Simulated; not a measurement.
# Eu₂ZrSnO₆ under uniform compression: electronic dielectric constant and polarisability

## What is wanted

A group that uses an oxide as an optical layer, or reads strain from its refractive index, needs to know how the electronic dielectric constant $\varepsilon$ responds when the volume changes. The quick way is to hold the polarisability of each formula unit fixed and let only the density vary. This memo tests that rule for cubic Eu₂ZrSnO₆, treated here as a hypothetical compound, and extracts the change of polarisability that a first-principles calculation implies.

Only the electronic response is meant, at frequencies above the lattice vibrations and well below the absorption edge. The static constant of a capacitor also contains the ionic part, which in perovskites can be much larger and respond quite differently to pressure.

## The model

Let each formula unit, of volume $V$, carry a dipole proportional to the field acting on it. In Gaussian units the polarisation is

$$P=\frac{\alpha}{V}E_{\rm loc},\qquad E_{\rm loc}=E+bP .$$

Solving for $P$ and using $\varepsilon=1+4\pi P/E$ gives

$$\varepsilon-1=\frac{4\pi\alpha/V}{1-b\,\alpha/V}.$$

The Lorentz choice $b=4\pi/3$ assumes point dipoles in cubic surroundings. The crystal is cubic, but its oxygen sites are not, so here this is an averaged description. It leads to the Lorentz-Lorenz rule

$$\frac{\varepsilon-1}{\varepsilon+2}=\frac{4\pi\alpha}{3V}.$$

With no local field, $b=0$, the Drude form $\varepsilon-1=4\pi\alpha/V$ follows. The Gladstone-Dale rule, that $V(n-1)$ is constant with $n=\sqrt{\varepsilon}$, is empirical and lies between the two.

With $\alpha$ fixed, all three make $\varepsilon$ rise under compression, and they agree to first order in $\varepsilon-1$. If instead $\alpha\propto V^{\Lambda}$, then $\Lambda=0$ is the fixed dipole. Since $\varepsilon$ depends only on $\alpha/V$, $\Lambda=1$ leaves it unchanged for either choice of $b$.

## Input

The dielectric constants and gaps are computed with PBE+U. The starting structure came from the Materials Project. The second cell is the first one scaled, with the fractional atomic positions kept.

| quantity | symbol | value | unit | origin |
| --- | --- | --- | --- | --- |
| volume per formula unit, reference cell | $V_1$ | 142.7 | Å³ | from the cell |
| electronic dielectric constant there, mean of the principal values (independent particles, no local fields) | $\varepsilon_1$ | 4.884 | – | computed [1] |
| volume per formula unit, scaled cell | $V_2$ | 134.2 | Å³ | from the cell |
| computed constant at the second volume, used only to infer the change of polarisability | $\varepsilon_2$ | 4.854 | – | computed [1] |
| least direct gap at the first volume | $E_{g,1}$ | 2.92 | eV | computed [1] |
| least direct gap at the second volume | $E_{g,2}$ | 3.26 | eV | computed [1] |

[1] Computed: unnamed code, DFT, PBE+U, plane-wave PAW, default files, scalar-relativistic, independent-particle optical response without local fields.

## Predictions with a fixed polarisability

The density ratio is

$$\frac{\rho_2}{\rho_1}=\frac{V_1}{V_2}=\frac{142.7}{134.2}=1.063 .$$

For Lorentz-Lorenz, the Clausius-Mossotti factor is found at the first volume and scaled with the density:

$$x_1=\frac{\varepsilon_1-1}{\varepsilon_1+2}=\frac{4.884-1}{4.884+2}=0.5642,$$

$$x_2=x_1\frac{\rho_2}{\rho_1}=0.5642\times1.063=0.5997,$$

$$\varepsilon_{LL}=\frac{1+2x_2}{1-x_2}=\frac{1+2\times0.5997}{1-0.5997}=5.494 .$$

The Drude form gives

$$\varepsilon_D=1+(\varepsilon_1-1)\frac{\rho_2}{\rho_1}=1+(4.884-1)\times1.063=5.129,$$

and Gladstone-Dale, evaluated without rounding inside the bracket,

$$\varepsilon_{GD}=\left[1+(\sqrt{4.884}-1)\times1.063\right]^2=5.227 .$$

## Polarisability implied by the calculation

The Lorentz-Lorenz relation is now read backwards at each volume. The second line is again evaluated in one go:

$$\alpha_1=\frac{3V_1x_1}{4\pi}=\frac{3\times142.7\times0.5642}{4\pi}=19.22\ \text{Å}^3,$$

$$\alpha_2=\frac{3V_2}{4\pi}\,\frac{\varepsilon_2-1}{\varepsilon_2+2}=\frac{3\times134.2}{4\pi}\times\frac{4.854-1}{4.854+2}=18.01\ \text{Å}^3 .$$

The exponent is

$$\Lambda=\frac{\ln(\alpha_2/\alpha_1)}{\ln(V_2/V_1)}=\frac{\ln(18.01/19.22)}{\ln(134.2/142.7)}=\frac{-0.06502}{-0.06141}\approx1.1 .$$

Before the last rounding the quotient is 1.06, so the polarisability shrinks only slightly faster than the volume.

| quantity | model | reference value | unit | model less reference |
| --- | --- | --- | --- | --- |
| Lorentz-Lorenz, against the calculation at the second volume | 5.494 | 4.854 (a) | – | +0.640 (+13.2 %) |
| Drude form, against the calculation at the second volume | 5.129 | 4.854 (a) | – | +0.27 (+5.7 %) |
| Gladstone-Dale, against the calculation at the second volume | 5.227 | 4.854 (a) | – | +0.37 (+7.7 %) |

(a) Full calculation, as in [1].

## What the comparison shows

The misses of the Drude and Gladstone-Dale rules look modest as percentages of $\varepsilon$, but the quantity wanted is the change. The calculation gives a fall of 0.030, where the Drude form predicts a rise of 0.245 and Lorentz-Lorenz a rise of 0.610. Assuming no change at all would be better than any of the three rules.

The Drude form comes nearest because it predicts the smallest rise. The ranking is no test of the Lorentz field, since the reference itself leaves out local fields. For the same reason $\alpha$ is an effective quantity here, not the polarisability of an isolated unit.

The common fault is the fixed $\alpha$. Penn's picture, $\varepsilon-1\propto1/(VE_P^2)$ with $E_P$ an average gap, shows what is missing. Compression raises the electron density by about 6 %, and a rise of $E_P$ by about 3 % is enough to cancel this.

The least direct gap found on the k mesh widens by 0.34 eV, or about 12 %. If $E_P$ grew by that fraction, $\varepsilon-1$ would fall by roughly 15 %, far more than computed. If instead the whole average gap, of rough size 10 eV in such an oxide, shifted by the same 0.34 eV, it would grow by about 3 %, as needed. This explanation is argued, not shown: the two gap values do not reveal whether the edge starts from oxygen 2p or europium 4f states.

## Answer and its doubt

For uniform compression, take the electronic dielectric constant of this cubic phase as nearly constant. The computed slope is a fall of about 0.005 for each per cent of volume removed, averaged over the whole 6 % step.

The sign of this small slope is not secure. It is what remains after two larger effects nearly cancel, and the calculation omits both the self-energy and the electron-hole attraction, which act on $\varepsilon$ in opposite directions. A self-energy correction that enlarged the average gap by about 1 eV, without altering its shift under compression, would already remove most of the fall.

The structure is a further doubt. Strontium zirconate and stannate have tilted octahedra at room temperature, and Eu²⁺ is close to Sr²⁺ in size. The real compound may therefore tilt as well, and take up part of a compression by tilting instead of shortening its bonds. That would change the gap shift on which the cancellation rests.

To do better, one would relax the atoms at several closely spaced volumes, allow tilts, and compute the response with local fields, self-energy and electron-hole attraction. The direct test is a measurement of the refractive index under hydrostatic pressure, at a photon energy well below the absorption edge.

## The limiting input

The accuracy of $\Lambda$ is limited by the difference $\varepsilon_2-\varepsilon_1$. Differentiating the Lorentz-Lorenz relation gives

$$\Lambda=1+\frac{3}{(\varepsilon-1)(\varepsilon+2)}\,\frac{d\varepsilon}{d\ln V}.$$

For this volume step, an error $\delta$ in the difference shifts $\Lambda$ by about $-2\delta$. An error of 0.03 is enough to bring $\Lambda$ to 1, and one of 0.1 moves it by about 0.2. Errors common to both volumes largely drop out. To restore the fixed dipole of the Drude form, the difference would have to be wrong by about nine times its computed size.

Measured cost of this study's runs, whether or not they are used above (SCF and optical response, PBE+U, spin-polarised, Eu2ZrSnO6, 10 atoms, k-mesh 5×5×5, cutoff 420 eV, dense mesh 5×5×5): 2 runs, 3.6 to 4.7 min each, on 4 threads of Arm Neoverse N1, shared host.
